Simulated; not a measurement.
# BP (F-43m): Na_B, q = 0, part 2 of 2

One charge state (0) of a substitutional impurity in BP (F-43m), run in a cell of 54 host atoms with 1 B taken out and 1 Na put in.

Plane-wave PAW DFT, r2SCAN; relaxation and single points of a defect supercell.

So far: Set-up; Relaxing the atoms, r2SCAN.

### Step 3. Single point on the relaxed structure

Level of this step: plane-wave PAW DFT, r2SCAN; single point of a neutral defect supercell on the structure relaxed with r2SCAN; PAW set soft_1.

This run also reports how far each state near the gap is spread, and the spin density at the nuclei.

File q0_M2.point/input.yaml:

```yaml
crystal:
  checkpoint: "../q0_M2.relax.run"
  host: checkpoint
basis:
  ecutwfc: 500
  xc_grid: 2
hamiltonian:
  xc: r2scan
  pseudopotentials: { kind: paw, paw: { folder: soft_1 } }
kpoints:
  mp_grid: { grid: [2, 2, 2], shift: [0.5, 0.5, 0.5] }
magnetization:
  spin_polarized: true
  initial_magnetization: 2
  spin_locking: { lock_magnetization: hard }
scf:
  occupations: { method: fixed }
  max_iter: 60
output:
  forces: true
  eigenvalues: true
  charged_corrections:
    epsilon: 9.31
    static_epsilon: 9.42
    defect_position: [0.666667, 0.333333, 0.666667]
  eigenstates: { localisation: true }
  populations: true
  efg: {}
  band_densities: [{ bands: [v1, v1] }, { bands: [c1, c1] }]
  write_density: true
  write_potential: true
  volumetric_format: npy
  elf: true
checkpoint:
  read: "../q0_M2.relax.run"
  write: "../q0_M2.point.run"
  compress: false
  write_wavefunctions: false
  write_every: 100000
```

Run with:

```
dft run input.yaml --threads 4 --pin off --max-ram 7536MiB --backend cpu --events-out ev --progress --plain --runs-dir out
```

Numbers of over 12 decimals in the logs are rounded to 6 here.

Output:

```text
[...]
crystal.checkpoint: the structure is that of <dir>, a `relax` run, at its step 11: its result, under r2scan at a charge of 0 e; 54 atoms read, 0 with a starting moment; crystal.structure_sha256 for this input is
[...]
Crystal: 54 atoms, lattice volume = 630.129 Å³
Basis set: ecut = 500 eV, 16049 PW (Γ), exchange–correlation on 144×144×144 points (8 copies of the dense FFT grid, shifted against one another)
Bands: 166, of which v1, the nominal top of the filled ones, is band 111 counted from 1 (110 counted from 0)
Symmetry: 1 space group operations
[...]
k-points: 4 of 8 (time reversal used)
[...]
Stability of the state it starts from, as read at its close in the collinear treatment: not read, because the mixer in use, unlike msr1, does not test its closes by its own steps (another_mixer); its run was given moments
Starting moments: Σ|m| = 2 μB on 54 of 54 sites; this step starts from the density that it was given
[...]
SCF iter   1: F=—  HF=-26075.983012 eV  |F-HF|=—  |Δ(HF+E_count)|=         —  Δρ=5.25e-7 (↑5.21e-7 ↓5.25e-7)  dr2=6.21e-9  dr2_τ=4.32e-11  dr2_m=4.45e-12  M=2.000 μB ∫|m|=2.073 μB  β_m=1.20  ethr=8.89e-12  ⟨swp⟩=3.5  Hψ=3123  notcnv=0
[...]
SCF iter   2: F=-26075.983012 eV  HF=-26075.983012 eV  |F-HF|=1.98e-9  |Δ(HF+E_count)|=   1.54e-9  Δρ=3.99e-7 (↑3.95e-7 ↓3.99e-7)  dr2=3.44e-9  dr2_τ=2.39e-11  dr2_m=9.41e-13  M=2.000 μB ∫|m|=2.073 μB  ethr=2.80e-12  ⟨swp⟩=7.9  Hψ=5720  notcnv=0
SCF 1 converged in 2 iterations: F = -26075.983012 eV  dr2 = 3.44e-9
[...]
this state was not tested for a lower state beside it, because the mixer in use, unlike msr1, does not test its closes by its own steps (another_mixer; see scf.mixing.algorithm and scf.lower_state_search)
SCF converged after 2 iterations
Magnetization: 2.0000 μB (112.0000 up, 110.0000 down)
Absolute magnetization: 2.0754 μB (∫|ρ↑−ρ↓|, with the PAW one-centre terms)
[...]
Per-site moments (μB) at R_I (Å): [(-0.000244571, 0.809235), (0.022573, 0.801493), (0.000437181, 0.809094), [... 51 left out ...]
Free energy (F): -26075.983012 eV
[...]
Internal energy: -26075.983012 eV  (E = F + TS)
E sigma→0 (E₀):  -26075.983012 eV
Fermi energy:    9.823646 (↑ 9.823646, ↓ 9.620231) eV
[...]
--- Forces (eV/Å), atoms counted from 1 ---
  atom   1  B      0.00030039    -0.00085566    -0.00009206
  atom   2  P     -0.00111727     0.00067906    -0.00008999
  [... 2 atoms left out ...]
  atom   5  B      0.00197515    -0.00219484     0.00091092
  [... 3 atoms left out ...]
  atom   9  B      0.00172740     0.00055025    -0.00174447
  [... 12 atoms left out ...]
  atom  22  P      0.00729481     0.00320368     0.00313146
  [... 1 atom left out ...]
  atom  24  P     -0.00135193     0.00030288     0.00198539
  atom  25  B      0.00077253     0.00382635    -0.00099391
  [... 2 atoms left out ...]
  atom  28  P     -0.00854743     0.00553875    -0.00847521
  [... 6 atoms left out ...]
  atom  35  B      0.00069671    -0.00169522     0.00527825
  [... 1 atom left out ...]
  atom  37  B      0.00004282     0.00018848     0.00004750
  [... 2 atoms left out ...]
  atom  40  P      0.00125031     0.00477721     0.00279931
  [... 6 atoms left out ...]
  atom  47  Na     0.00225003    -0.00541085     0.00131730
  [... 7 atoms left out ...]
  max |Σ_I F_I| component: 7.88e-3 eV/Å
--- PAW observables at the nuclei: V_zz in 10²¹ V/m², potentials from the cell's mean, atoms counted from 1 ---
  [... 8 lines on atoms farther from the defect left out ...]
  atom   5  B  V_zz =    +0.093023   η = 0.5810   by run symmetry: allowed
            electrostatic potential = -325.936775 V   contact ρ = 485.097262 e/Å³   contact ρ_s (e/Å³): all electrons +0.018289, valence +0.035127
  [... 6 lines on atoms farther from the defect left out ...]
  atom   9  B  V_zz =    +0.092658   η = 0.5925   by run symmetry: allowed
[...]
atom  22  P  V_zz =    -2.472467   η = 0.0123   by run symmetry: allowed
[...]
atom  24  P  V_zz =    -4.168759   η = 0.1914   by run symmetry: allowed
[...]
atom  25  B  V_zz =    +0.089747   η = 0.5637   by run symmetry: allowed
[...]
atom  28  P  V_zz =    -4.140922   η = 0.1955   by run symmetry: allowed
[...]
atom  35  B  V_zz =    +0.088729   η = 0.5448   by run symmetry: allowed
[...]
atom  37  B  V_zz =    +0.091161   η = 0.5160   by run symmetry: allowed
[...]
atom  40  P  V_zz =    -4.229228   η = 0.1803   by run symmetry: allowed
[...]
atom  47  Na V_zz =    -1.210655   η = 0.0213   by run symmetry: allowed
[...]
--- Band table (eV; the first three rows and the last of 8) ---
[...]
[... further k-points left out ...]
--- Löwdin populations: 54 sites ---
  site symbol       q [e]    m [muB]
     0      B      3.6362    -0.0004
     1      P      4.2620     0.0372
  [... 2 atoms left out ...]
     4      B      3.6459     0.0214
  [... 3 atoms left out ...]
     8      B      3.6458     0.0213
  [... 12 atoms left out ...]
    21      P      4.5615     0.3262
  [... 1 atom left out ...]
    23      P      4.6509     0.3256
    24      B      3.6461     0.0204
  [... 2 atoms left out ...]
    27      P      4.6499     0.3274
  [... 6 atoms left out ...]
    34      B      3.6463     0.0202
  [... 1 atom left out ...]
    36      B      3.6463     0.0209
  [... 2 atoms left out ...]
    39      P      4.6533     0.3211
  [... 6 atoms left out ...]
    46     Na      8.3093    -0.0003
  [... 7 atoms left out ...]
  spilling = 0.008416 (of n_electrons = 222.000000)
--- Band densities, each state counted as filled ---
  window                                       electrons  max residual (eV)  cut levels
  bands: [v1, v1]                    1.000000 + 1.000000             1.4e-5           1
  bands: [c1, c1]                    1.000000 + 1.000000             1.4e-5           1
```

Elapsed: 25 s, on 4 threads of Intel Xeon 6975P-C (Granite Rapids), shared host; peak memory 3.1 GiB; 94 s of CPU time.

States next to the filling edge at the first k-point, on the run's own zero (eigenstates.tsv). The participation number counts the atoms that a state is spread over, of 54; bands count from 0.

```
spin  band  energy (eV)  occupation  participation  largest share on  share
down   104        8.017        1.00           43.0               B29   0.05
down   105        8.020        1.00           42.9               B41   0.04
down   106        8.026        1.00           44.8               P48   0.04
down   107        8.658        1.00           45.1               P40   0.04
down   108        8.659        1.00           45.1               P28   0.03
down   109        9.620        1.00           11.2               P22   0.26
down   110       10.327        0.00           11.2               P40   0.25
down   111       10.331        0.00           11.2               P28   0.22
down   112       11.194        0.00           50.6               P40   0.03
down   113       11.195        0.00           50.6               P28   0.03
down   114       11.284        0.00           47.0               P14   0.04
  up   106        7.961        1.00           42.1               P22   0.04
  up   107        8.561        1.00           42.0               P40   0.06
  up   108        8.562        1.00           41.9               P28   0.05
  up   109        9.070        1.00           12.0               P22   0.25
  up   110        9.823        1.00           12.4               P40   0.22
  up   111        9.824        1.00           12.4               P28   0.22
  up   112       11.148        0.00           51.2                P8   0.03
  up   113       11.148        0.00           51.2               P50   0.03
  up   114       11.233        0.00           48.0               P14   0.04
  up   115       11.425        0.00           44.0               P48   0.04
  up   116       11.426        0.00           44.0               P48   0.04
```

Under r2SCAN at the first k-point of a 2×2×2 shifted mesh, the highest filled state is spin up, spread over 12 of 54 atoms, and the lowest empty one, 0.50 eV above it, is spin down, spread over 11 of 54 atoms.

Löwdin populations of the atoms near the centre, and their excess over far atoms of the same element, which can also hold differences between inequivalent host sites (the log counts sites from 0):

```
atom  distance from the centre (Å)  electrons  excess
Na47                          0.50      8.309       -
 P40                          2.18      4.653   0.378
 P24                          2.19      4.651   0.375
 P28                          2.20      4.650   0.374
 P22                          2.78      4.561   0.286
 B37                          3.22      3.646   0.010
  B5                          3.22      3.646   0.009
 B25                          3.22      3.646   0.010
```

The largest moments in the atoms' spheres: P22 0.10, P28 0.10, P24 0.10, P40 0.10, Na47 0.03, B53 0.02 μB.

Isotropic hyperfine couplings from the contact spin densities (Fermi contact term with core polarisation, no dipolar part), the largest:

```
atom  isotope  distance from the centre (Å)  contact spin density (e/Å³)  A (MHz)
 P22      31P                          2.78                         1.99    266.5
 P40      31P                          2.18                        0.862    115.7
 P24      31P                          2.19                        0.856    114.9
 P28      31P                          2.20                        0.854    114.6
 P32      31P                          4.94                        0.223     30.0
 P16      31P                          4.94                        0.221     29.6
  P2      31P                          4.94                        0.220     29.5
 P34      31P                          4.93                        0.219     29.4
 P20      31P                          4.92                        0.219     29.4
  P4      31P                          4.92                        0.218     29.3
```

Spin density in the ac plane at fractional y = 0.333, through the centre, with atoms of B and Na within 0.45 Å of it.

Ten even steps from '0' (-0.002 e/Å³) to '9' (0.083 e/Å³), each cell a mean:
```
000000000110000000110000000
000000000000000100011000000
000000000000025652000000000
000000010000026995100000000
000000000000013675200000000
000000000000001232100000000
010000000000000000000000010
133100121000000021001221011
035310233100110024102464100
013320133100111102102598300
000121011000012210001378400
100000000000001210000134200
110000000000000011000001000
100000000000000000000000000
000000000000000000000000011
000000000000000011000000001
122210000000001233200000000
023221000000001233200010000
001111100000000011100000000
000001111000000110000000000
000000221000000232000000000
000000132000000144200000000
000000122000100014410000000
000000001000111000100000000
```
Columns run along a (9.6 Å), rows up along c (9.6 Å). Atoms in or near the plane, at fractional coordinates: B at (0.00, 0.00), B at (0.00, 0.33), B at (0.00, 0.67), B at (0.33, 0.00), B at (0.33, 0.33), B at (0.33, 0.67), B at (0.67, 0.00), B at (0.67, 0.33), Na at (0.64, 0.65).

Electrostatic potential energy in the ac plane at fractional y = 0.333, through the centre, with atoms of B and Na within 0.45 Å of it. With pseudopotentials it is smooth inside the atoms' cores, unlike the true potential.

Values in eV, 13 rows by 16 columns, each cell a mean:
```
-22  -5   0  -8  -2 -18 -12   2 -10  -4 -12 -20   1  -4  -6  -6
  7   8   3 -17 -12   6   8   9  -2  -7   6   8   8  -3 -21  -5
  9  12  11   5   0   7  11  11  10   7  10  12  12  10   3   1
-11   8  11   7 -15 -16   5  11   7  -6  -2  10  12  12   5 -19
-29  -5   3   1  -8 -29 -12   9   7 -20 -32  -7  10   7   4 -14
  2   5  -2 -21  -8   2   3   4   5   4 -11  -5   8   3 -14  -5
  7  11   9  -1  -4   7  10   5   1   6   9  10  11  10   0  -4
  0  11  11   8  -4  -4   9  10   7   1  -4   7  11  11   6  -8
-30  -1   7   6 -12 -32 -11   7   6  -2 -30 -21   5   6   5 -22
-10  -1  -2 -17  -4  -7  -5   2 -13  -9  -5 -12   2  -8 -15  -1
  9  10   7 -10 -10   6  10   9  -5 -15   1   9  10   3 -13  -4
  7  11  12   8   0   4  11  12   9   3   1   9  12  11   6   0
-23   4   9   8 -15 -28  -4   8   7  -3 -28 -14   8   9   5 -25
```
Columns run along a (9.6 Å; values clipped at the 3rd and 97th percentile), rows up along c (9.6 Å). Atoms in or near the plane, at fractional coordinates: B at (0.00, 0.00), B at (0.00, 0.33), B at (0.00, 0.67), B at (0.33, 0.00), B at (0.33, 0.33), B at (0.33, 0.67), B at (0.67, 0.00), B at (0.67, 0.33), Na at (0.64, 0.65).

Valence density in the ac plane at fractional y = 0.333, through the centre, with atoms of B and Na within 0.45 Å of it. It is the smooth field of the valence electrons, not physical close to the nuclei.

Ten steps, logarithmic in the rise over the least value, from '_' (0 e/Å³) to '@' (17 e/Å³), each cell a mean:
```
--------::::----------------::--------------::::------
--------------------::--------------------------------
::::::::::------::::....::::------::::..::::--------::
....__..::::----::....__....::::::::....__..::::----::
::..____..::------::..______....::....______..::------
::..______..::----::..________......__________..::----
--::........::------::..______::==--..________..::----
::--::::..::::----::--::..__..==%%%%++..__......::----
--------::::------------::....--%%@@%%==....::::::----
------------------------::::....==####==....::::------
::::::::--------::::::::::::::....::--::....::::------
::......::::----::......::::::::....________..::----::
::..____..::----::::..__..::::::::..__________..::----
::..______..::----::..____..::::--::::..______..::----
--::....__..::------::........::----::::..____..::----
::--::::..::::----::--::::....::----::--::::..::::----
--------::::--------------::::::------------::::------
------------------------------------------------------
::::::::--------::::::::::----------::::::::--------::
........::::----::....__..::::----::::......::::----::
::..____..::------::..____..::------::..____..::::----
::..______..::----::..______..::----::..______..::----
--::..____..::------::........::------::..____..::----
::--::::....::----::--::::::::::----::--::::..::::----
```
Columns run along a (9.6 Å), rows up along c (9.6 Å). Atoms in or near the plane, at fractional coordinates: B at (0.00, 0.00), B at (0.00, 0.33), B at (0.00, 0.67), B at (0.33, 0.00), B at (0.33, 0.33), B at (0.33, 0.67), B at (0.67, 0.00), B at (0.67, 0.33), Na at (0.64, 0.65).

From the caveats of place-levels on the r2SCAN run of this state at a 2×2×2 shifted mesh, each cut to its opening words:

- charge 0 (2 μB): the far atoms show a dipole or second moment of the defect's charge, for which the correction takes or leaves out 0.055 eV: further moments aren't read, and [...]
- charge 0 (2 μB): flagged: stability check not made

### Step 4. Results

```
charge                                                                 : 0
total moment                                                           : 2.00 μB, locked in the input
energy gained in the first finished relaxation of this state as set up : 7.16 eV, from the randomly displaced start
largest displacement from the ideal sites                              : 0.81 Å
neighbours of Na47                                                     : P 2.27, P 2.41, P 2.41, P 2.42, B 2.85, B 2.86, B 2.86 Å
move of Na47 off its site                                              : 0.50 Å
highest filled state at the first k-point                              : spin up, spread over 12 of 54 atoms
lowest empty state at the first k-point                                : 0.50 eV above it, spin down, spread over 11 of 54 atoms
largest contact hyperfine coupling                                     : 266 MHz (31P, P22)
```

**Reading.** At charge 0 the cell relaxes by 7.16 eV from its start (a figure that depends in part on that start) in its first finished relaxation; after the last one (r2SCAN) atoms stand up to 0.81 Å from the ideal sites; at the first k-point the highest filled state is spread over 12 of 54 atoms and the lowest empty one lies 0.50 eV above it. place-levels (r2SCAN) holds charge 0 at 2 μB (lowest) and 0 μB (0.08 eV over the lowest), and puts (+1/0) at 0.37 eV and (0/−1) at 0.99 eV above the valence top, with a gap of 1.41 eV. The energy fell by 7.163 eV from the randomly displaced start; against the sites as typed, P22 ends farthest off, by 0.81 Å, once the mean shift is taken out. Keep in mind: r2SCAN makes the gap too small and tends to spread out bound carriers.

[Logs are printed without paths, hosts, clocks, repeated set-up lines and the standing remarks that a program may print on its own settings, such as how far it seeks lower states.]

[Hosts, paths, dates, database ids (printed as entryN), source tags and the programs' standing remarks are cut or masked in the printed files.]

[A defect's name tells the site on which it was built; relaxed atoms can leave that site.]

[For some hosts the program warned that the k-mesh of the response run may be too coarse for force constants and the static dielectric constant; such warnings are not shown here.]
